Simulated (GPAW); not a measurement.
# Bands by layer and vacuum level of monolayer T-TaS2, part 3 of 4

Aim: the bands that angle-resolved photoemission would see on monolayer T-TaS2, and the vacuum level. The plain 1×1 cell leaves out the charge-density wave that the real sheet forms. Spin–orbit coupling is left out of the bands unless a step names it.

GPAW 26.7.0; DFT, PBEsol, PAW datasets of GPAW, plane waves, scalar-relativistic.

So far: The structure; The crystal that the slab is cut from; Relaxation.

## Step 4: Bands by layer

The main run: bands along the zone's path, the DOS and the planar potential.

File run.py:

```python
import json
import numpy as np
from ase import Atoms
from ase.parallel import paropen
from gpaw import GPAW, PW, FermiDirac, Mixer, MixerDif, setup_paths

setup_paths.insert(0, '.')
atoms = Atoms(['S', 'Ta', 'S'],
              cell=[[3.359825, 0.0, 0.0], [-1.679912, 2.909693, 0.0], [0.0, 0.0, 18.047246]],
              scaled_positions=[[0.666667, 0.333333, 0.584205], [0.0, -0.0, 0.499996], [0.333333, 0.666667, 0.415754]],
              pbc=(True, True, True),
              magmoms=[0.0, -0.6, 0.0])
params = dict(mode=PW(420),
              xc='PBEsol',
              kpts={'size': (12, 12, 1), 'gamma': True},
              occupations=FermiDirac(0.05),
              nbands=-8,
              maxiter=200,
              txt='gs.txt',
              mixer=MixerDif(0.05, 8, 80))
atoms.calc = calc = GPAW(**params)
atoms.get_potential_energy()
ef = calc.get_fermi_level()
nk, ns = len(calc.get_ibz_k_points()), calc.get_number_of_spins()
out = dict(free=atoms.get_potential_energy(force_consistent=True), ef=ef, nel=calc.get_number_of_electrons(), cell=atoms.cell[:], frac=atoms.get_scaled_positions(wrap=False),
           eig=[[calc.get_eigenvalues(k, s) for k in range(nk)] for s in range(ns)], forces=atoms.get_forces(apply_constraint=False), moments=atoms.get_magnetic_moments())
out['v'] = calc.get_electrostatic_potential().mean(axis=(0, 1))
out['site_potential'] = calc.get_atomic_electrostatic_potentials()
dos = calc.dos(shift_fermi_level=False)
e = ef + np.arange(-30, 12, 0.05)
out['e'], out['dos'] = e - ef, dos.raw_dos(e, width=0.15)
kpts = [[0.333333, 0.333333, 0.0], [0.316667, 0.316667, 0.0], [0.3, 0.3, 0.0], [0.283333, 0.283333, 0.0], ..., [0.35, 0.3, 0.0]]  # list cut here
bands = calc.fixed_density(kpts=kpts, symmetry='off', txt='bands.txt', convergence={'bands': -2})
out['band_e'] = [[bands.get_eigenvalues(k, s) for k in range(len(kpts))] for s in range(ns)]
bands.write('bands.gpw', mode='all')
with paropen('out.json', 'w') as f:
    json.dump(out, f, default=lambda a: a.tolist())
```

The run is started by

```bash
gpaw-setup -f PBEsol S > setup.log
gpaw-setup -f PBEsol Ta > setup.log
OMP_NUM_THREADS=1 mpirun -n 4 gpaw python run.py > run.log
```

Numbers of over 12 decimals in the logs are rounded to 6 here.

What it wrote:

```text
__  _  _
 | _ |_)|_||  |
 |__||  | ||/\| - 26.7.0

units:  Angstrom and eV
cores:  4
OpenMP: True

Versions:

Paths:

Git-hashes:

OMP_NUM_THREADS: 1

Environment variables:
  GPAW_CPUPY:          False
  GPAW_DEBUG:          False
  GPAW_MPI_BACKEND:    cgpaw
  GPAW_MPI_OPTIONS:    None
  GPAW_NO_C_EXTENSION: False
  GPAW_NO_GPU_MPI:     False
  GPAW_TRACE:          False
  GPAW_USE_GPUS:       False

Input parameters:
  mode=PW(ecut=420.0),
  kpts=MonkhorstPack(size=(12, 12, 1), gamma=True),
  maxiter=200,
  mixer=Pulay(name='pulay', nmaxold=8, beta=0.05, weight=80, sigma=0.015, g_ss=None),
  nbands=-8,
  occupations=Occupations(name='fermi-dirac', width=0.05, fixmagmom=False),
  xc=XC(name='PBEsol')

Diagonalizing LCAO Hamiltonian
Converting LCAO to pw mode

            S

       Ta
         S

Atoms  # Å, Bohr magnetons
|   | symbol |         x |        y |         z |    initial magnetic moments |
|---|--------|-----------|----------|-----------|-----------------------------|
| 0 |      S |  1.679914 | 0.969897 | 10.543291 | ( 0.0000,  0.0000,  0.0000) |
| 1 |     Ta |  0.000000 | 0.000000 |  9.023551 | ( 0.0000,  0.0000, -0.6000) |
| 2 |      S | -0.000001 | 1.939796 |  7.503215 | ( 0.0000,  0.0000,  0.0000) |

Unit cell  # Å
| periodic |         x |        y |         z |   lengths |     angles |
|----------|-----------|----------|-----------|-----------|------------|
|      yes |  3.359825 | 0.000000 |  0.000000 |  3.359825 |  90.000000 |
|      yes | -1.679912 | 2.909693 |  0.000000 |  3.359824 |  90.000000 |
|      yes |  0.000000 | 0.000000 | 18.047246 | 18.047246 | 119.999999 |

Number of symmetries: 1
Symmetry operations  # r_c * U_cc + t_c -> r_c
|   | kind |            matrix            |
|---|------|------------------------------|
| 0 |  E   |  1, 0, 0,  0, 1, 0,  0, 0, 1 |

BZ-sampling:
  Number of BZ points: 144
  Number of IBZ points: 74

  Monkhorst-Pack size: [12, 12, 1]
  Monkhorst-Pack shift: [0.041667, 0.041667, 0.0]

K-points  # in reciprocal-cell coordinates
|     |                                coordinates |     weight |
|-----|--------------------------------------------|------------|
|   0 | ( -0.00000000,  -0.00000000,   0.00000000) | 0.00694444 |
|   1 | ( -0.00000000,   0.08333333,   0.00000000) | 0.01388889 |
|   2 | ( -0.00000000,   0.16666667,   0.00000000) | 0.01388889 |
|   3 | ( -0.00000000,   0.25000000,   0.00000000) | 0.01388889 |
|   4 | ( -0.00000000,   0.33333333,   0.00000000) | 0.01388889 |
|   5 | ( -0.00000000,   0.41666667,   0.00000000) | 0.01388889 |
|   6 | ( -0.00000000,   0.50000000,   0.00000000) | 0.00694444 |
|   7 | (  0.08333333,  -0.41666667,   0.00000000) | 0.01388889 |
|   8 | (  0.08333333,  -0.33333333,   0.00000000) | 0.01388889 |
|   9 | (  0.08333333,  -0.25000000,   0.00000000) | 0.01388889 |
| ... |                                            |            |
|  73 | (  0.50000000,   0.50000000,   0.00000000) | 0.00694444 |

Plane wave coefficients: 3517
Cutoff: 420.0 eV

Spin-components: 2 (collinear spins)
Bands:           21
Projectors:      16
Spin-degeneracy: 1
Datatype:        complex128

  Storage: CPU
  Wave functions: 174_893_376 bytes (43_723_344 per core)
  Projectors: 95_774_944 bytes (23_943_736 per core)

Parallelization:
  kpt:    4
  domain: 1
  band:   1

Density:
  Valence electrons: 25.0
  Components: 2
  Grid points: [16 16 90]
  Charge: 0.0  # |e|

Potential:
  Grid points: [16 16 90]

species:
  S:
    name:    Sulfur
    Z:       16.0
    valence: 6
    core:    10
    charge:  0.0  # [|e|]
    compensation charges:
      type: gauss
      rc: 0.24  # [Å]
      lmax: 2
    cutoffs:
      filter: 1.77  # [Å]
      core: 1.66  # [Å]
    projectors
    | kind |    occ | energy [eV] | rcut [Å] |
    |------|--------|-------------|----------|
    |   3s |  2.000 |     -17.192 |    0.974 |
    |   3p |  4.000 |      -6.978 |    0.979 |
    |    s |        |      10.020 |    0.974 |
    |    p |        |      20.234 |    0.979 |
    |    d |        |       0.000 |    0.900 |

    Using partial waves for S as LCAO basis

  Ta:
    name:    Tantalum
    Z:       73.0
    valence: 13
    core:    60
    charge:  0.0  # [|e|]
    compensation charges:
      type: gauss
      rc: 0.42  # [Å]
      lmax: 2
    cutoffs:
      filter: 2.36  # [Å]
      core: 3.45  # [Å]
    projectors
    | kind |    occ | energy [eV] | rcut [Å] |
    |------|--------|-------------|----------|
    |   5s |  2.000 |     -72.818 |    1.365 |
    |   6s |  2.000 |      -5.457 |    1.365 |
    |   5p |  6.000 |     -39.444 |    1.349 |
    |   6p |  0.000 |      -1.369 |    1.349 |
    |   5d |  3.000 |      -3.632 |    1.307 |
    |    d |        |      23.579 |    1.307 |

    Using partial waves for Ta as LCAO basis

Reference energy: -445726.538969  # eV

eigensolver:
  PPCG
  Converge bands: occupied
  niter=2

density mixing:
  Pulay-Mixer
  Linear mixing parameters: 0.05
  Old densities: 8
  Fourier metric: weight=80, sigma=0.015

occupation numbers:
  Fermi-Dirac:
    width: 0.0500  # eV

poisson solver:
  ecut: 3360.0  # eV

xc functional:
  name: PBEsol with 2 nearest neighbor stencil

Initialization done in: 1.787 s

convergence criteria:
- Maximum [total energy] change in last 3 cyles: 0.0005 eV / valence electron
- Maximum integral of absolute [dens]ity change: 0.0001 electrons / valence electron
- Maximum integral of absolute [eigenst]ate change: 4e-08 eV^2 / valence electron
maximum number of iterations: 200

SCF iterations
|iter     |     time |      energy | eigst |  dens |  magmom |
|---------|----------|-------------|-------|-------|---------|
|iter:   1|       0s |  -22.983922 | +0.23 |       |  -0.5989|
|iter:   2|       3s |  -22.908534 | -1.22 | -1.03 |  -0.5781|
|iter:   3|       7s |  -22.557721 | -1.52 | -1.08 |  -0.4692|
|iter:   4|      11s |  -22.525747 | -2.53 | -1.30 |  -0.4329|
|iter:   5|      14s |  -22.500298 | -2.02 | -1.36 |  -0.2984|
|iter:   6|      18s |  -22.503513 | -2.80 | -1.62 |  -0.1710|
|iter:   7|      21s |  -22.502275c| -3.21 | -1.97 |  -0.1305|
|iter:   8|      25s |  -22.502227c| -4.35 | -2.29 |  -0.1224|
|iter:   9|      28s |  -22.503020c| -4.42 | -2.34 |  -0.0800|
|iter:  10|      32s |  -22.503239c| -5.14 | -2.62 |  -0.0670|
|iter:  11|      35s |  -22.503241c| -5.62 | -2.69 |  -0.0661|
|iter:  12|      39s |  -22.503683c| -4.87 | -2.72 |  -0.0255|
|iter:  13|      42s |  -22.503676c| -5.64 | -3.05 |  -0.0243|
|iter:  14|      46s |  -22.503685c| -6.69 | -3.12 |  -0.0227|
|iter:  15|      49s |  -22.503741c| -5.59 | -3.15 |  -0.0080|
|iter:  16|      53s |  -22.503747c| -6.46 | -3.50 |  -0.0052|
|iter:  17|      57s |  -22.503752c| -6.48 | -3.62 |  -0.0009|
|iter:  18|      60s |  -22.503752c| -7.33 | -4.11c|  -0.0005|
|iter:  19|      62s |  -22.503752c| -7.93c| -4.45c|  -0.0004|

Converged in 19 steps
SCF loop duration: 65.399 s (3.442 s/step)
Energy contributions relative to reference atoms: (reference = -445726.538969)

Energy contributions:
  Kinetic:          17.107799
  Coulomb:         -19.548846
  Zero:             -0.161852
  External:          0.000000
  Xc:              -19.894242
  Entropy:          -0.013222
  Spinorbit:         0.000000
  ----------------------------
  Free energy:     -22.510363
  Extrapolated:    -22.503752

dipole moment: (-6.042396, -10.465446, 0.000062)  # |e|*Ang

Total magnetic moment: (0.000000, 0.000000, -0.000433)

Local magnetic moments
|        x |        y |         z |
|----------|----------|-----------|
| 0.000000 | 0.000000 | -0.000001 |  # S    0
| 0.000000 | 0.000000 | -0.000218 |  # Ta   1
| 0.000000 | 0.000000 | -0.000001 |  # S    2

Fermi level: -0.863
Eigenvalues  # (at kpt = [-0.000, -0.000, 0.000])
| band index |      eig [eV] | occ [0-1] |      eig [eV] | occ [0-1] |
|------------|---------------|-----------|---------------|-----------|
|          0 |       -69.519 |     1.000 |       -69.519 |     1.000 |
|        ... |               |           |               |           |
|          4 |       -15.618 |     1.000 |       -15.618 |     1.000 |
|          5 |       -14.098 |     1.000 |       -14.098 |     1.000 |
|          6 |        -7.120 |     1.000 |        -7.121 |     1.000 |
|          7 |        -4.767 |     1.000 |        -4.767 |     1.000 |
|          8 |        -4.767 |     1.000 |        -4.767 |     1.000 |
|          9 |        -3.492 |     1.000 |        -3.492 |     1.000 |
|         10 |        -1.611 |     1.000 |        -1.611 |     1.000 |
|         11 |        -1.611 |     1.000 |        -1.611 |     1.000 |
|         12 |        -0.805 |     0.238 |        -0.805 |     0.239 |
|         13 |        -0.805 |     0.238 |        -0.805 |     0.239 |
|         14 |        -0.457 |     0.000 |        -0.457 |     0.000 |
|         15 |         3.179 |     0.000 |         3.179 |     0.000 |
|         16 |         3.179 |     0.000 |         3.179 |     0.000 |
|         17 |         3.575 |     0.000 |         3.574 |     0.000 |
|         18 |         3.926 |     0.000 |         3.926 |     0.000 |
|         19 |         4.517 |     0.000 |         4.517 |     0.000 |
|         20 |         4.582 |     0.000 |         4.582 |     0.000 |

No gap
No difference between direct/indirect transitions

Forces  # eV/Ang
|        x |        y |        z |
|----------|----------|----------|
| -0.00002 |  0.00001 |  0.00643 |  # S    0
|  0.00000 | -0.00000 | -0.00722 |  # Ta   1
|  0.00002 | -0.00001 |  0.00089 |  # S    2

Force computation time: 0.271  # s

timing:  # [seconds]
  Total:  101.023  # ━━━━━━━━━━━━━━━━━━━━━━━━━━━━━━━━━━━━━━━━━━━━━━━━━━━━━━━━
  Init:     1.351  # ╸
  SCF:     65.399  # ━━━━━━━━━━━━━━━━━━━━━━━━━━━━━━━━━━━━╸
  Forces:   0.271  #

Max RSS: 316.828  # MiB
```

The job ended after 1.7 min (4 MPI ranks of Arm Neoverse V1, shared host).

This step gave:

* Fermi energy: -0.8633 eV
* work function, upper face: 5.085 eV
* work function, lower face: 5.085 eV
* DOS at the Fermi level: 1.599 states/eV/cell

A(k,E), total, spin up over k along the path and E. Zero: Fermi level.

Ten even steps from '0' (0.03 eV⁻¹) to '9' (3.49 eV⁻¹), each cell a mean:
```
013333356541003433200000001100
001232100000000111000134421000
013223310000000000014544455310
430000131000000002564200012564
853110013300000266310000000027
135654334442115630000000000131
000134444579896200000000001300
000000111113532332000000022000
000000000004741002332111220000
000000000145244200012333100000
000000234551003454212222100000
000023224642124634664322310000
012321244212321120023444464210
663125642101110132111111124356
677884124446764446444544446876
114443331242124311444445544411
243124544200000134443344443242
964466452000000024432100011359
134310002331112321123000000232
000000000012221000001321123200
000000000000000000000023210000
000000000000000000000000000000
```
Columns: k along the path (Å⁻¹) from 0 to 2.95; rows upwards: E (eV) from -7.7 to 3.7.

A(k,E), total, spin dn over k along the path and E. Zero: Fermi level.

Ten even steps from '_' (0.03 eV⁻¹) to '@' (3.49 eV⁻¹), each cell a mean:
```
__..----------++**++==..____--==----::______________....____
____..::--::..________________......______..--====::..______
__..--::::----..______________________..==++======++++--..__
==--________..--..________________::++**==::______..::++**==
%%++--....____..----__________::****--..________________::##
..--++**++==----======::....++**--____________________..--..
______..--========++##@@%%@@**::____________________..--____
____________..........--++--::----::______________::::______
______________________==##==..____::----::......::::________
__________________..==++::====::______..::------..__________
____________::--==++++..____--==++==::::::::::::..__________
________::--::::==**==::..::==**--==****==--::::--..________
__..::--::..::====::..::--::....::____::--========**==::..__
****--..::++**==::..__......__..--::..............::==--++**
**####%%%%==..::======**##**======**======++========**%%##**
....======------..::==::..::==--....==========++++======....
::==--..::==++====::__________..--======----========--::==::
@@**====****==++::______________::====--::..______....--++@@
..--==--..______::----......::--::....::--____________::--::
____________________..::::::..__________..--::....::--::____
____________________________________________::--::..________
____________________________________________________________
```
Columns: k along the path (Å⁻¹) from 0 to 2.95; rows upwards: E (eV) from -7.7 to 3.7.

A(k,E), top over k along the path and E. Zero: Fermi level.

Ten even steps from '_' (0.02 eV⁻¹) to '@' (2.12 eV⁻¹), each cell a mean:
```
____::--::::--==**++==..__..--==----::______________....____
________......________________....__________________________
__________....__________________________....______......____
::..__________::..________________..----..____________::--::
==--::..________::::__________..====::__________________..--
__..::==--------------..__..--==::______________________..__
________..::::::::--==++==++--..____________________..::____
____________________....::::..::::..______________..::______
______________________==%%++..____..::::....____::..________
__________________..--++::++==::______....::::::..__________
____________::--====++..____====++==::::::::----..__________
________::==--::==**==::..::==**--==****==------==..________
__..::==::..::--==::__::--::....::____::==========##==::..__
##**==..::++**==::______________--::..............::++==**##
**####%%##==..::--::::--====::::::++------==========**%%####
....======----::....::......::::....--------============::..
::==::....--==--::..__________..::--====----==++++==----==::
@@++--==++++====::______________..----::::....____..::--++@@
::------..______..::::......::--::..__::::____________::--::
____________________..::::::..__________..--......::--::____
____________________________________________..::::..________
____________________________________________________________
```
Columns: k along the path (Å⁻¹) from 0 to 2.95; rows upwards: E (eV) from -7.7 to 3.7.

A(k,E), middle over k along the path and E. Zero: Fermi level.

Ten even steps from '_' (0.01 eV⁻¹) to '@' (2.44 eV⁻¹), each cell a mean:
```
____::::::..::--==--::______::::::::..________....____..____
____..==++--..__________________..________::**##**==..______
__::**====++==..______________________..**@@@@%%%%%%@@==..__
++==..______::--..________________::**@@##--......::==%%%%++
@@**==....____..--::__________..++**==..______________..--@@
::--****++==----------..__..--++::____________________..--::
______..--==========**%%**##++::____________________..::____
____________..........--**--::::--::______________..::______
______________________......______..--::....____....________
____________________....__....________....::::::____________
________________......______....::..________________________
________________..::..______..............__________________
______..______....______..______________..............______
::::..____..::::..______________....________________......::
----====--..__..::----++****==--::::::..::::::......::::----
____..::--::....__::--::..::--::..__..::::::::::::::::..____
__....__..::==----::__________..------::............____..__
::::::::----====::______________::==--::________________..::
____....________::----::....----::..__::..______________..__
____________________..::--::..____________....____....______
____________________________________________......__________
____________________________________________________________
```
Columns: k along the path (Å⁻¹) from 0 to 2.95; rows upwards: E (eV) from -7.7 to 3.7.

(Part 3 of 4 ends here.)

[Logs are printed without paths, hosts, clocks, repeated set-up lines and the standing remarks that a program may print on its own settings, such as how far it seeks lower states.]

[Hosts, paths, dates, database ids (printed as entryN), source tags and the programs' standing remarks are cut or masked in the printed files.]

[Maps of the electrostatic potential energy from the unnamed code leave out the sawtooth potential of an applied field or a dipole correction, so their vacuum need not be flat; work functions include it.]
